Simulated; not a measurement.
# Monolayer CuF2: surface electronic structure, part 2 of 3

Wanted: the bands by layer, the work function or ionisation potential, and valence spectra of monolayer CuF2.

DFT, PBEsol+U, plane-wave PAW, default files, scalar-relativistic.

So far, work function, upper face (eV): step 2 (relaxation) 6.37.

**3. Bands by layer (continued)**

A(k,E), total, spin dn over k along the path and E. Zero: Fermi level.

Values in eV⁻¹, 12 rows by 16 columns, each cell a mean:
```
1.0 0.5 0.0 0.0 0.0 0.0 0.1 0.0 0.0 0.0 0.0 0.0 0.0 0.0 0.4 1.0
0.1 0.5 1.0 0.3 0.0 0.0 0.0 0.0 0.0 0.0 0.0 0.0 0.2 0.9 0.6 0.1
0.0 0.0 0.0 0.6 0.9 0.1 0.0 0.0 0.3 0.9 1.0 0.9 0.8 0.1 0.0 0.0
0.0 0.0 0.0 0.0 0.1 1.0 0.9 1.0 0.7 0.1 0.1 0.0 0.0 0.0 0.0 0.0
0.1 0.1 0.0 0.0 0.0 0.0 0.1 0.0 0.0 0.0 0.0 0.0 0.0 0.1 0.1 0.1
3.1 2.7 2.0 1.6 0.9 0.6 0.9 1.0 1.1 1.6 1.9 1.9 2.0 2.1 2.8 3.1
1.0 1.2 2.2 2.5 2.8 2.4 2.1 2.1 2.2 2.1 1.9 2.0 2.2 2.0 1.3 1.0
0.9 1.0 1.0 0.9 0.8 1.1 1.0 1.1 1.0 0.7 0.7 0.7 1.0 1.0 1.0 0.9
0.2 0.2 0.4 0.8 1.7 2.3 3.6 3.0 2.4 2.2 2.2 2.0 1.2 0.6 0.2 0.2
2.8 2.9 2.8 2.7 3.4 3.6 2.5 3.1 3.4 2.4 1.7 1.7 2.0 2.4 2.8 2.8
1.0 1.1 1.7 1.8 0.8 0.1 0.1 0.1 0.2 1.2 1.9 2.0 2.0 1.6 1.1 1.0
1.1 1.0 0.4 0.0 0.0 0.0 0.0 0.0 0.0 0.0 0.0 0.1 0.1 0.5 1.0 1.1
```
Columns: k along the path (Å⁻¹) from 0 to 2.86; rows upwards: E (eV) from -7.7 to 3.7.

A(k,E), top over k along the path and E. Zero: Fermi level.

Ten even steps from '0' (0.00 eV⁻¹) to '9' (1.02 eV⁻¹), each cell a mean:
```
000000000000000000000000000000
000000000000000000000000000000
000000000000000000000000000000
000000000000000000000000000000
000000000000000000000000000000
000000000000000000000000000000
000000000000000000000000000000
000000000000000000000000000000
000000000000000000000000000000
111000000000000000000000000111
876543321100111112344555656778
234688766777777765321113565432
000001464100000024789986200000
000000002566666643210000000000
223332222200000132222222233322
333222222232223311111122222333
000001113467875322222212110000
334333334444445554444433333333
443333443200000123322233333444
101111110000000000011111211101
111110000000000000000000011111
111000000000000000000000000011
```
Columns: k along the path (Å⁻¹) from 0 to 2.86; rows upwards: E (eV) from -7.7 to 3.7.

A(k,E), middle over k along the path and E. Zero: Fermi level.

Ten even steps from '_' (0.0 eV⁻¹) to '@' (9.5 eV⁻¹), each cell a mean:
```
____________________________________________________________
......________________________________________________......
______....________________________________________....______
__________....__________________________________..__________
______________..______________________........______________
________________....__________........______________________
____________________..........______________________________
..________________________________________________________..
__......____________________________________________......__
----::......______________________________________..::::----
++++==++++--==----::....::..::::::--====++++++++##++++++++++
----==**##%%##++**##############**++--........--==++++====--
__________..::--::______________..::==++**##**==::..________
________________..::::::..::::::..::::..____________________
................::::__________..::..........................
..................::--::::::----::::..::::::--::............
............::::--==##@@@@@@##==----------::..::::..........
::::------------==++****++******++==========--::::::::::::::
------::----==**++==::::::::::--==++==------====------------
....::::--====::..__..........__....::--------==++--::::....
::::------..______..__________..__________________------::::
::::....______....______________..__________________....::::
```
Columns: k along the path (Å⁻¹) from 0 to 2.86; rows upwards: E (eV) from -7.7 to 3.7.

Peaks of A(k,E) at the labelled points: for each region the eleven nearest the zero at most, each over 6 % of that point's highest, and the highest may be left out; weight and spread sum the levels within three half widths or 0.3 eV, so near peaks share levels. Peaks of the spectral function, the first 40 of 99 rows:

```csv
point,weight on,E (eV),A (1/eV),weight near the peak,rms spread of levels (eV)
M,total,-5.1,6.615,1,0
M,total,-4.24,6.458,1,0
M,total,-3.7,6.245,1,0
M,total,-2.42,6.885,2,0.117
M,total,-2.2,7.207,4,0.193
M,total,-1.96,13.83,5,0.165
M,total,-1.74,13.53,4,0.106
M,total,-1.4,7.825,2,0.052
M,total,-1.3,7.85,2,0.052
M,total,-0.4,6.274,1,0
M,total,3.08,6.352,1,0
M,top,-5.56,1.466,0.231,0
M,top,-5.1,0.263,0.037,0
M,top,-4.24,1.079,0.168,0
M,top,-3.7,1.07,0.172,0
M,top,-2.42,0.303,0.08,0.117
M,top,-2.18,0.354,0.346,0.159
M,top,-1.96,1.797,0.561,0.133
M,top,-1.74,1.703,0.522,0.106
M,top,-1.4,0.316,0.072,0.052
M,top,-1.3,0.305,0.072,0.052
M,top,-0.4,0.133,0.021,0
M,middle,-5.1,6.061,0.922,0
M,middle,-4.24,4.247,0.655,0
M,middle,-3.7,4.054,0.647,0
M,middle,-2.42,6.251,1.833,0.117
M,middle,-2.2,6.487,3.279,0.194
M,middle,-1.96,10.1,3.833,0.172
M,middle,-1.74,9.986,2.914,0.106
M,middle,-1.4,7.159,1.848,0.052
M,middle,-1.3,7.206,1.848,0.052
M,middle,-0.4,5.989,0.956,0
M,middle,3.08,6.197,0.976,0
Γ,total,-5.06,9.931,5,0.061
Γ,total,-4.92,23.28,7,0.131
Γ,total,-4.68,14.07,7,0.185
Γ,total,-4.42,6.935,3,0.13
Γ,total,-3.46,8.472,2,0.039
Γ,total,-3.4,8.463,2,0.039
Γ,total,-2.34,8.789,4,0.094
```

The DOS has structure finer than the step of the table below, so its rows give means over 2 eV, whole bins alone (the curve runs from -24.1 to 10.2 eV). Peaks (eV: height): total -21.7: 6.30, -5.5: 6.23, -1.9: 7.58, 9.0: 4.11; F 2p -4.6: 2.06, -2.0: 6.75; Cu 3d -5.5: 5.28, -3.8: 1.62, -1.9: 0.777; Cu 4s 4.8: 0.486, 5.5: 0.488, 6.4: 0.576, 7.1: 0.490; Cu 4p* 7.4: 2.50, 9.0: 3.99.

* holds the states left over by the projection beside any projected weight of its own. Table of DOS by E, zero at the Fermi level; means over each step; values in states/eV/cell:

```csv
E (eV),total,F 2p,Cu 3d,Cu 4s,Cu 4p*,F 2s
-22,2.00,0.00226,0.0446,0.0741,6.9e-4,1.87
-20,0.00201,0,8.0e-5,0,0,0.00193
-18,0,0,0,0,0,0
-16,0,0,0,0,0,0
-14,0,0,0,0,0,0
-12,0,0,0,0,0,0
-10,0.00241,5.9e-4,0.00180,2.4e-6,0,0
-8,0.622,0.223,0.369,0.0183,0.00334,0.00858
-6,3.73,0.799,2.88,0.0211,0.0145,0.0162
-4,2.06,1.08,0.886,0.0707,0.0256,0.00492
-2,4.02,3.58,0.389,0.0176,0.0332,0.00896
0,0.156,0.0519,0.0973,9.5e-4,0.00179,0.00417
2,0.393,0.0807,0.288,0.00811,0.00510,0.0108
4,0.221,0.0124,0.00879,0.160,0.0163,0.0242
6,1.22,0.0631,0.00727,0.380,0.742,0.0303
8,2.37,0.0433,0.00413,0.177,2.13,0.00785
```

Simulated valence spectra by photon energy, shown to 13 eV, since a deeper line would dwarf them at some energies; the 100 % can be that line's tail at the edge; this run's widths, added to any smearing of the DOS itself: Gaussian 0.3 eV, Lorentzian 0.05 eV plus 0.08 an eV of depth. The intensity by binding energy, zero at the Fermi level; values in % of the maximum within 13 eV:

```csv
binding energy (eV),21.2 eV,100 eV,150 eV,1486.7 eV,5414.7 eV
-1.0,0.703,0.936,0.972,0.839,1.58
-0.5,0.967,1.24,1.26,1.02,1.82
0.0,1.52,1.85,1.83,1.37,2.24
0.5,4.41,5.09,4.88,3.17,4.23
1.0,9.67,10.5,9.60,5.57,7.34
1.5,44.0,43.7,37.5,17.1,20.0
2.0,99.4,99.4,85.9,39.9,45.7
2.5,74.9,75.8,66.1,32.6,44.2
3.0,36.9,38.5,34.4,18.5,25.9
3.5,18.1,25.7,27.7,22.6,33.8
4.0,19.1,34.4,41.0,37.9,54.9
4.5,29.0,44.9,50.4,42.3,53.7
5.0,28.2,57.4,71.1,66.3,68.1
5.5,27.8,73.3,96.8,96.5,96.2
6.0,26.7,68.3,89.5,89.0,91.3
6.5,20.3,45.3,57.5,56.1,63.5
7.0,12.3,24.4,29.9,28.7,37.4
7.5,7.41,14.3,17.3,16.8,24.1
8.0,5.49,11.4,14.1,14.0,19.4
8.5,4.91,10.6,13.3,13.3,17.6
9.0,2.65,5.81,7.30,7.46,10.5
9.5,1.27,2.76,3.45,3.75,6.41
10.0,0.789,1.73,2.15,2.53,5.19
10.5,0.568,1.26,1.57,2.01,4.80
11.0,0.439,1.00,1.24,1.75,4.73
11.5,-,0.838,1.04,1.61,4.84
12.0,-,0.728,0.902,1.55,5.08
12.5,-,0.653,0.810,1.54,5.44
```

Maxima picked by a test of local sharpness, so broad peaks and shoulders can be missing; peaks within 0.45 eV of a curve's cut are left out. Valence peaks, by row:

```csv
photon energy (eV),binding energy (eV),height (% of the maximum within 13 eV),main shell,its share (%)
21.2,5.7,28.4,F 2p,52.91
21.2,4.7,30.54,F 2p,80.81
21.2,2,100,F 2p,97.28
100,21.7,16.52,F 2s,95.83
100,5.65,75.62,Cu 3d,81.85
100,2,100,F 2p,87.5
150,21.7,21.39,F 2s,95.55
150,5.65,100,Cu 3d,89.14
150,2,86.4,F 2p,79.19
1487,21.7,97.14,F 2s,98.29
1487,5.65,100,Cu 3d,95.25
1487,2.05,40.19,F 2p,49.45
5415,21.7,471,F 2s,98.02
5415,5.7,100,Cu 3d,86.99
5415,4.3,55.35,Cu 3d,56.17
5415,2.3,48.19,F 2p,38.23
```

From the Fermi level. The planar mean, electrostatic potential by z:

```csv
z (Å),"planar mean, electrostatic potential (eV)"
0.00,6.37
0.42,6.37
0.83,6.37
1.25,6.37
1.67,6.37
1.94,6.37
2.36,6.37
2.78,6.37
3.19,6.37
3.61,6.37
4.03,6.37
4.44,6.37
4.86,6.36
5.28,6.35
5.56,6.32
5.97,6.19
6.39,5.63
6.81,2.43
7.22,-8.43
7.64,-10.7
8.06,-1.04
8.47,5.12
8.89,6.09
9.31,6.30
9.58,6.34
10.00,6.36
10.42,6.36
10.83,6.37
11.25,6.37
11.67,6.37
12.08,6.37
12.50,6.37
12.92,6.37
13.19,6.37
13.61,6.37
14.03,6.37
14.44,6.37
14.86,6.37
```

The intensity has structure finer than the step of the table below, so its rows give means over 2 eV, whole bins alone (the curve runs from -24.1 to 1.38 eV). Peaks (eV: height): Cu L-alpha -5.6: 99.9; F K -2.1: 100.0; F K, E along x -4.6: 36.9, -2.1: 81.7; F K, E along y -4.6: 36.9, -2.1: 81.7; F K, E along z -2.1: 137.

Shapes are the site's partial DOS without matrix elements, which overweights lines from ligand s bands. Table of intensity by emission energy less the core level's binding energy, zero at the Fermi level; means over each step; values in % of the unpolarised maximum:

```csv
emission energy less the core level's binding energy (eV),Cu L-alpha,F K,"F K, E along x","F K, E along y","F K, E along z"
-22,1.00,0.0893,0.107,0.107,0.0535
-20,0.676,0.0939,0.107,0.107,0.0671
-18,0.498,0.112,0.124,0.124,0.0867
-16,0.619,0.153,0.172,0.172,0.116
-14,0.941,0.231,0.264,0.264,0.165
-12,1.75,0.405,0.479,0.479,0.256
-10,5.43,1.22,1.60,1.60,0.460
-8,22.8,6.26,8.73,8.73,1.32
-6,81.7,18.7,22.4,22.4,11.3
-4,45.5,28.7,30.2,30.2,25.9
-2,17.9,71.6,60.5,60.5,93.9
0,3.72,5.98,6.40,6.40,5.14
```

Window up to 10.2 eV. Shell moments, by row:

```csv
element,shell,occupied states an atom,centre of occupied part (eV),rms width of occupied part (eV),centre up to the window's top (eV),rms width up to the window's top (eV)
Cu,4s,0.4039,-11.03,8.41,2.52,8.133
Cu,4p*,0.1557,-3.963,2.374,8.119,2.045
Cu,3d,9.165,-5.532,2.166,-4.956,2.883
F,2s,1.913,-21.35,2.352,-20.32,5.629
F,2p,5.721,-3.275,1.782,-2.98,2.37
```

The spectra weight each projected shell by its atomic cross section (Dirac–Hartree–Slater) and angular factor, for linear light with the analyser at 0° from the polarisation. Broadening, on top of any smearing of the DOS itself: a Gaussian of 0.3 eV and a Lorentzian of 0.05 eV plus 0.08 times the binding energy (full widths), Fermi edge at 300 K. Each atom is damped by exp[−depth/(λ cos θ)], θ = 0° from the normal, λ from the universal curve. Curves are cut 10 eV under the photon energy, above any shell that the free atom's threshold puts out of reach, or at the lower edge of the window: 11.2 eV at 21.2 eV, 24.1 eV at 100 eV, 24.1 eV at 150 eV, 24.1 eV at 1486.7 eV and 24.1 eV at 5414.7 eV. A star in tables and legends marks shells that hold the states left over by the projection (0.6 % of the filled ones), a stand-in for orbitals that the files don't project on. Dipole terms alone, which is rough above 3 keV; no background, satellites or final-state effects.

Share of each shell in the spectrum's area (%), by photon energy:

```csv
shell,21.2 eV,100 eV,150 eV,1486.7 eV,5414.7 eV
Cu 4s,0.1,0.1,0.1,1.0,4.1
Cu 3d,15.0,42.3,54.3,43.9,13.8
F 2s,0.0,11.8,13.5,47.9,79.5
F 2p,84.8,45.9,32.0,7.1,2.5
```

Regions along c: top from 8.0 to 11.5 Å, middle from 7.0 to 8.0 Å.

States with weight above 0.08 nearest the zero at M of the zone, within the window kept, -8.0 to 4.0 eV (levels that the program groups as degenerate share a row):

```csv
E (eV),"weight, total","weight, top","weight, middle",spin
-4.24,1.00,0.17,0.66,up
-3.69,1.00,0.17,0.65,down
-2.42,1.00,0.04,0.91,up
-2.19,1.00,0.04,0.92,down
-1.96,2.00,0.27,1.45,up
-1.75,2.00,0.26,1.47,down
-1.39,1.00,0.04,0.92,up
-1.29,1.00,0.04,0.92,down
-0.39,1.00,0.02,0.96,up
3.08,1.00,0.01,0.98,down
```

States with weight above 0.08 nearest the zero at Γ of the zone, within the window kept, -8.0 to 4.0 eV (levels that the program groups as degenerate share a row):

```csv
E (eV),"weight, total","weight, top","weight, middle",spin
-4.41,1.00,0.13,0.74,down
-3.47,1.00,0.20,0.58,up
-3.39,1.00,0.20,0.58,down
-2.35,1.00,0.16,0.67,up
-2.26,1.00,0.16,0.67,down
-2.13,2.00,0.08,1.82,up
-2.00,2.00,0.08,1.82,down
0.40,1.00,0.01,0.97,down
3.89,1.00,0.35,0.29,up
3.97,1.00,0.35,0.29,down
```

States with weight above 0.08 nearest the zero at X of the zone, within the window kept, -8.0 to 4.0 eV (levels that the program groups as degenerate share a row):

```csv
E (eV),"weight, total","weight, top","weight, middle",spin
-2.90,1.00,0.18,0.63,up
-2.85,1.00,0.10,0.80,up
-2.81,1.00,0.18,0.62,down
-2.77,1.00,0.06,0.88,up
-2.68,1.00,0.06,0.88,down
-1.97,1.00,0.13,0.72,up
-1.86,1.00,0.04,0.92,up
-1.76,1.00,0.13,0.73,down
-1.70,1.00,0.04,0.92,down
1.24,1.00,0.04,0.91,down
```

The largest force component on a free atom is 0.000 eV/Å, so the atoms are at rest for these settings too. At the Fermi level the DOS is 0.00 states/eV a cell, a small value.

Cost of the run (SCF, states at listed k-points, fields at the nuclei and DOS, PBEsol+U, spin-polarised, CuF2, 3 atoms, k-mesh 10×10×1, cutoff 420 eV): 22 s of wall time on 2 threads of Arm Neoverse V2, shared host.

[end of part 2 of 3]

[Logs are printed without paths, hosts, clocks, repeated set-up lines and the standing remarks that a program may print on its own settings, such as how far it seeks lower states.]

[Hosts, paths, dates, database ids (printed as entryN), source tags and the programs' standing remarks are cut or masked in the printed files.]

[Maps of the electrostatic potential energy from the program leave out the sawtooth potential of an applied field or a dipole correction, so their vacuum need not be flat; work functions include it.]
